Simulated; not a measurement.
# The antisite C_Si (site 1) in SiC (P6_3mc) at charge +2, part 2 of 2

Wanted: the geometry of C_Si (site 1) at charge +2 in SiC (P6_3mc), and the states that it brings. We take a cell of 108 host atoms with 1 Si taken out and 1 C put in.

Plane-wave PAW DFT, r2SCAN; relaxation and single points of a defect supercell at fixed charge in a uniform background.

So far. Step 2 (Geometry, r2SCAN): Among the atoms that came to bonding distance: C59–C101 1.68 Å (from 1.89); C71–C101 1.69 Å (from 1.89); C104–C101 1.71 Å (from 1.89).

**3. Single point**

Level of this step: plane-wave PAW DFT, r2SCAN; single point of a charged defect supercell on the structure relaxed with r2SCAN; PAW set soft_1.

Defect states can disperse in a cell of this size, so the energy is taken again at a 2×2×2 shifted mesh, on the relaxed structure. This run also reports how far each state near the gap is spread.

The sampling is now a 2×2×2 shifted mesh.

Contents of qp2.point/input.yaml:

```yaml
crystal:
  checkpoint: "../qp2.relax.run"
  host: checkpoint
total_charge: 2
basis:
  ecutwfc: 500
  xc_grid: 2
hamiltonian:
  xc: r2scan
  pseudopotentials: { kind: paw, paw: { folder: soft_1 } }
kpoints:
  mp_grid: { grid: [2, 2, 2], shift: [0.5, 0.5, 0.5] }
scf:
  occupations: { method: fermi_dirac, width: 0.01 }
  max_iter: 60
output:
  forces: true
  eigenvalues: true
  charged_corrections:
    epsilon: [7.09, 7.09, 7.35]
    static_epsilon: [10.43, 10.43, 10.95]
    defect_position: [0.666667, 0.666667, 0.499722]
  eigenstates: { localisation: true }
  populations: true
  band_densities: [{ bands: [v1, v1] }, { bands: [c1, c1] }]
  write_density: true
  write_potential: true
  volumetric_format: npy
checkpoint:
  read: "../qp2.relax.run"
  write: "../qp2.point.run"
  compress: false
  write_wavefunctions: false
  write_every: 100000
```

Launch:

```console
$ dft run input.yaml --threads 4 --pin off --max-ram 15073MiB --backend cpu --events-out ev --progress --plain --runs-dir out
```

Numbers of over 12 decimals in the logs are rounded to 6 here.

Log:

```text
[...]
crystal.checkpoint: the structure is that of <dir>, a `relax` run, at its step 6: its result, under r2scan at a charge of 2 e; 108 atoms read, 0 with a starting moment; crystal.structure_sha256 for this input is
[...]
Crystal: 108 atoms, lattice volume = 1116.095 Å³
Basis set: ecut = 500 eV, 28399 PW (Γ), exchange–correlation on 144×144×240 points (8 copies of the dense FFT grid, shifted against one another)
Bands: 323, of which v1, the nominal top of the filled ones, is band 215 counted from 1 (214 counted from 0)
Symmetry: 1 space group operations
[...]
k-points: 4 of 8 (time reversal used)
[...]
SCF iter   8: F=-47758.900990 eV  HF=-47758.900990 eV  |F-HF|=5.17e-9  |Δ(HF+E_count)|=   4.40e-7  Δρ=2.20e-6  dr2=5.10e-8  dr2_τ=4.99e-9  ethr=2.33e-11  ⟨swp⟩=12.8  Hψ=10080  notcnv=0
SCF 1 converged in 8 iterations: F = -47758.900990 eV  dr2 = 5.10e-8
[...]
SCF converged after 8 iterations
Free energy (F): -47758.900990 eV
[...]
Internal energy: -47758.891775 eV  (E = F + TS)
E sigma→0 (E₀):  -47758.896383 eV
Entropy (-TS):   -0.009215 eV (-0.085 meV/atom)
Fermi energy:    9.136324 eV
[...]
--- Forces (eV/Å), atoms counted from 1 ---
  atom   1  Si    -0.07540323     0.04946527    -0.06772610
  atom   2  Si     0.11276534    -0.09583669    -0.09979254
  [... 26 atoms left out ...]
  atom  29  Si    -0.08392229     0.06249748    -0.08436822
  [... 20 atoms left out ...]
  atom  50  Si     0.15124687    -0.10004528    -0.10357921
  [... 8 atoms left out ...]
  atom  59  C      0.07318484    -0.14107408     0.08166352
  [... 3 atoms left out ...]
  atom  63  Si    -0.06817142     0.01551713    -0.03923534
  [... 7 atoms left out ...]
  atom  71  C      0.16573857    -0.09643845     0.11728353
  [... 17 atoms left out ...]
  atom  89  Si    -0.07236151     0.04243699    -0.06515511
  [... 8 atoms left out ...]
  atom  98  Si     0.13462052    -0.04616089    -0.11559552
  [... 2 atoms left out ...]
  atom 101  C     -0.14983917     0.08998547    -0.20780357
  [... 2 atoms left out ...]
  atom 104  C     -0.02795438     0.01113243     0.16871973
  [... 2 atoms left out ...]
  atom 107  C      0.18532969     0.01796792     0.08708067
  [... 1 atom left out ...]
  max |Σ_I F_I| component: 5.04e-2 eV/Å
[...]
F Makov-Payne    = n/a  (the rows are of the electrons' constant alone; dft place-levels tells what screens the charge)
[...]
--- Band table (eV) ---
[...]
[... further k-points left out ...]
--- Löwdin populations: 108 sites ---
  site symbol       q [e]
     0     Si      2.9204
     1     Si      2.9168
  [... 26 atoms left out ...]
    28     Si      2.9597
  [... 20 atoms left out ...]
    49     Si      2.9405
  [... 8 atoms left out ...]
    58      C      4.6689
  [... 3 atoms left out ...]
    62     Si      2.9576
  [... 7 atoms left out ...]
    70      C      4.6698
  [... 17 atoms left out ...]
    88     Si      2.9593
  [... 8 atoms left out ...]
    97     Si      2.9406
  [... 2 atoms left out ...]
   100      C      3.8852
  [... 2 atoms left out ...]
   103      C      4.6911
  [... 2 atoms left out ...]
   106      C      4.6682
  [... 1 atom left out ...]
  spilling = 0.009852 (of n_electrons = 430.000000)
--- Band densities, each state counted as filled ---
  window                                       electrons  max residual (eV)  cut levels
  bands: [v1, v1]                               2.000000             3.1e-8           0
  bands: [c1, c1]                               2.000000             1.1e-4           0
```

It took 3.4 min on 4 threads of Arm Neoverse V2, shared host; peak memory 8 GiB; 13 min of CPU time.

The column dr2 measures how far the density is from self-consistency, as an energy; F and HF (Harris–Foulkes) agree once it is small.

Under r2SCAN at a 2×2×2 shifted mesh the largest force component on this structure is 0.21 eV/Å, so it isn't at rest in these settings.

States next to the filling edge at the first k-point, on the run's own zero (eigenstates.tsv). The participation number counts the atoms that a state is spread over, of 108; bands count from 0.

```tsv
spin	band	energy (eV)	occupation	participation	largest share on	share
both	210	8.565	2.00	77.7	C10	0.03
both	211	8.731	2.00	71.6	C7	0.03
both	212	8.847	2.00	73.6	C31	0.02
both	213	8.864	2.00	69.9	C59	0.03
both	214	8.951	2.00	80.7	C107	0.02
both	215	9.122	1.61	81.3	C107	0.02
both	216	12.193	0.00	100.3	Si28	0.02
both	217	12.210	0.00	100.4	Si4	0.02
both	218	12.451	0.00	95.4	Si40	0.02
both	219	12.498	0.00	92.9	Si75	0.02
both	220	12.807	0.00	105.0	Si64	0.01
```

Löwdin populations of the atoms near the centre, and their excess over far atoms of the same element, which can also hold differences between inequivalent host sites (the log counts sites from 0):

```tsv
atom	distance from the centre (Å)	electrons	excess
C101	0.02	3.885	-1.068
C107	1.67	4.668	-0.285
C59	1.68	4.669	-0.285
C104	1.69	4.691	-0.262
C71	1.71	4.670	-0.284
Si98	3.02	2.941	0.010
Si50	3.02	2.940	0.010
Si29	3.03	2.960	0.029
```

Electrostatic potential energy in the ac plane at fractional y = 0.667, through the centre, with atoms of Si and C within 0.45 Å of it. With pseudopotentials it is smooth inside the atoms' cores, unlike the true potential.

Ten even steps from '_' (-32 eV) to '@' (13 eV), each cell a mean:
```
--::**%%@@@@##--::::--##@@@@%%++::--::==%%@@@@%%==::
**##%%@@@@@@@@%%****%%@@@@@@@@@@##****%%@@@@@@@@%%**
__::##@@@@@@%%==____==%%@@@@@@%%::__..**@@@@@@@@**..
..==########%%++::::++%%######%%==::--##%%####%%##--
@@@@@@%%####%%@@@@@@@@%%####%%@@@@@@@@@@%%####%%@@@@
@@@@@@@@@@@@@@@@@@@@@@@@@@@@@@@@@@@@@@@@@@@@@@@@@@@@
@@@@@@%%%%%%@@@@@@@@@@@@%%%%%%@@@@@@@@@@@@%%%%@@@@@@
@@@@%%##**##%%@@@@@@@@%%##**##%%@@@@@@@@%%****%%@@@@
@@@@%%%%####%%@@@@@@@@%%######%%@@@@@@@@%%####%%@@@@
@@@@@@@@@@@@@@@@@@@@@@@@@@@@@@@@@@@@@@@@@@@@@@@@@@@@
++##%%@@@@@@%%##++++##%%@@%%%%@@%%##%%@@@@%%@@%%##++
==::**%%@@%%**::====::**%%%%%%##..__..**%%%%%%##::--
--::**@@@@@@##--::::--##@@@@@@%%--..--##@@@@@@##--::
**##@@@@@@@@@@##****%%@@@@@@@@@@**==**%%@@@@@@@@%%**
__--%%@@@@@@%%--____++%%@@%%@@##______**@@%%%%%%++__
::==%%######%%++::::**%%##**##%%**==++%%%%**##%%**::
@@@@@@%%####%%@@@@@@@@%%####%%@@@@@@@@@@%%####%%@@@@
@@@@@@@@@@@@@@@@@@@@@@@@@@@@@@@@@@@@@@@@@@@@@@@@@@@@
@@@@@@%%%%%%@@@@@@@@@@@@%%%%%%@@@@@@@@@@@@%%%%@@@@@@
@@@@%%##**##%%@@@@@@@@%%##**##%%@@@@@@@@%%**##%%@@@@
@@@@%%%%##%%%%@@@@@@@@%%####%%@@@@@@@@@@%%####%%@@@@
@@@@@@@@@@@@@@@@@@@@@@@@@@@@@@@@@@@@@@@@@@@@@@@@@@@@
++**%%@@@@@@%%##++++##%%@@@@@@%%**++++##@@@@@@@@##++
++::++%%@@%%**::====::**%%@@%%==::++----##@@@@##----
```
Columns run along a (9.2 Å; values clipped at the 3rd and 97th percentile), rows up along c (15.1 Å). Atoms in or near the plane, at fractional coordinates: Si at (0.99, 0.50), Si at (0.00, 0.00), C at (0.00, 0.87), C at (0.00, 0.37), Si at (0.33, 0.50), Si at (0.33, 0.00), C at (0.34, 0.87), C at (0.33, 0.37), C at (0.67, 0.50), Si at (0.67, 0.00), C at (0.67, 0.87), C at (0.67, 0.39).

Valence density in the ac plane at fractional y = 0.667, through the centre, with atoms of Si and C within 0.45 Å of it. It is the smooth field of the valence electrons, not physical close to the nuclei.

Ten even steps from '_' (0.1 e/Å³) to '@' (1.6 e/Å³), each cell a mean:
```
........____............____..............____......
++==..______..--++++--..______..==++==::______..::==
@@%%==..__..--##@@@@##--......==%%@@@@++::....::++@@
%%##==::....--**%%%%**--....::==##%%%%++::....::++%%
....................................................
______......____________......____________....______
____..::----..________..----::..________::----..____
____..--==--..________::====--..______..::====::..__
______......__________....::..__________........____
______......____________......__________......______
......::::::..........::::::::::::::::::::::::::....
__..::::::::::..____::::::::--++%%%%%%++--::----::__
........____..............__..::**%%**--..__........
++--..______..--++++--..______::++##++::______..::++
@@##--..__..--##@@@@**::....::++@@@@@@++::....::**@@
%%##==::..::--**%%%%**--....::--++**++==::....--++%%
................................________............
______......____________......____________....______
____..::----..________..----::..________::----::____
____..--==--::________::--==--..______..::====::..__
______......__________........__________........____
______......____________....______________....______
......::::::::........::::::::..........::::::::....
__..::::::::::..____::::::::::::..__..::::::::::::..
```
Columns run along a (9.2 Å), rows up along c (15.1 Å). Atoms in or near the plane, at fractional coordinates: Si at (0.99, 0.50), Si at (0.00, 0.00), C at (0.00, 0.87), C at (0.00, 0.37), Si at (0.33, 0.50), Si at (0.33, 0.00), C at (0.34, 0.87), C at (0.33, 0.37), C at (0.67, 0.50), Si at (0.67, 0.00), C at (0.67, 0.87), C at (0.67, 0.39).

From the caveats of place-levels on the r2SCAN run of this state at a 2×2×2 shifted mesh, each cut to its opening words:

- charge +2: it parts from the run at its places by a charge that spreads by about 3.4 Å along one vector (1.4 Å or more is wide), by its potential at epsilon [7.09, 7.09, [...]
- charge +2: a band-filling correction moves a carrier to the host's band edge, which changes its energy by -0.591 eV
- charge +2: its alignment with the host at atomic sites is doubtful: the mean over the far sites moves by +0.1534 eV from their farther parts to their nearer, more than [...]
- charge +2: the host's ions (past the first shell or, of a walk that freed a part, those that it held) aren't shown at rest: they stand up to 0.067 Å off their sites, 0.91 [...]
- charge +2: its sublattices stand up to 0.0195 Å off the host's, which by the two runs' forces adds about +0.04 eV to its energy against the host's, and moves the band [...]

**4. Outcome**

```
charge                                                                 : +2
total moment                                                           : none, the run has no spin polarisation
energy gained in the first finished relaxation of this state as set up : 4.58 eV, from the randomly displaced start
largest displacement from the ideal sites                              : 0.21 Å
neighbours of C101                                                     : C 1.68, C 1.68, C 1.69, C 1.71, Si 3.02, Si 3.03, Si 3.03, Si 3.04, Si 3.04, Si 3.04, Si 3.04, Si 3.04, Si 3.04, Si 3.04 Å
move of C101 off its site                                              : 0.02 Å
states at the filling edge                                             : filled in part
```

At charge +2 the cell relaxes by 4.58 eV from its start (a figure that depends in part on that start) in its first finished relaxation; after the last one (r2SCAN) atoms stand up to 0.21 Å from the ideal sites. place-levels (r2SCAN) holds charge +2 at 0 μB (lowest) and 2 μB (0.08 eV over the lowest), and puts (+2/+1) at 0.00 eV (with band filling) above the valence top, with a gap of 2.37 eV. The energy fell by 4.575 eV from the randomly displaced start; against the sites as typed, C107 ends farthest off, by 0.21 Å. Against a neutral run at the same places, place-levels reads the difference in charge as wide (3.44 Å where it is widest against the cell, wide from 1.39 Å); the carrier so read can be that of either run. Under r2SCAN at a 2×2×2 shifted mesh, some levels at the filling edge are filled in part, under a smearing of 0.01 eV. Under r2SCAN at a 2×2×2 shifted mesh, the place-levels run that reads this state adds a band-filling term of -0.59 eV, which it does where it finds carriers beyond a band edge of the host. Keep in mind: r2SCAN makes the gap too small and tends to spread out bound carriers; force components of up to 0.21 eV/Å remain in a run at the final settings.

[Logs are printed without paths, hosts, clocks, repeated set-up lines and the standing remarks that a program may print on its own settings, such as how far it seeks lower states.]

[Hosts, paths, dates, database ids (printed as entryN), source tags and the programs' standing remarks are cut or masked in the printed files.]

[A defect's name tells the site on which it was built; relaxed atoms can leave that site.]

[For some hosts the program warned that the k-mesh of the response run may be too coarse for force constants and the static dielectric constant; such warnings are not shown here.]
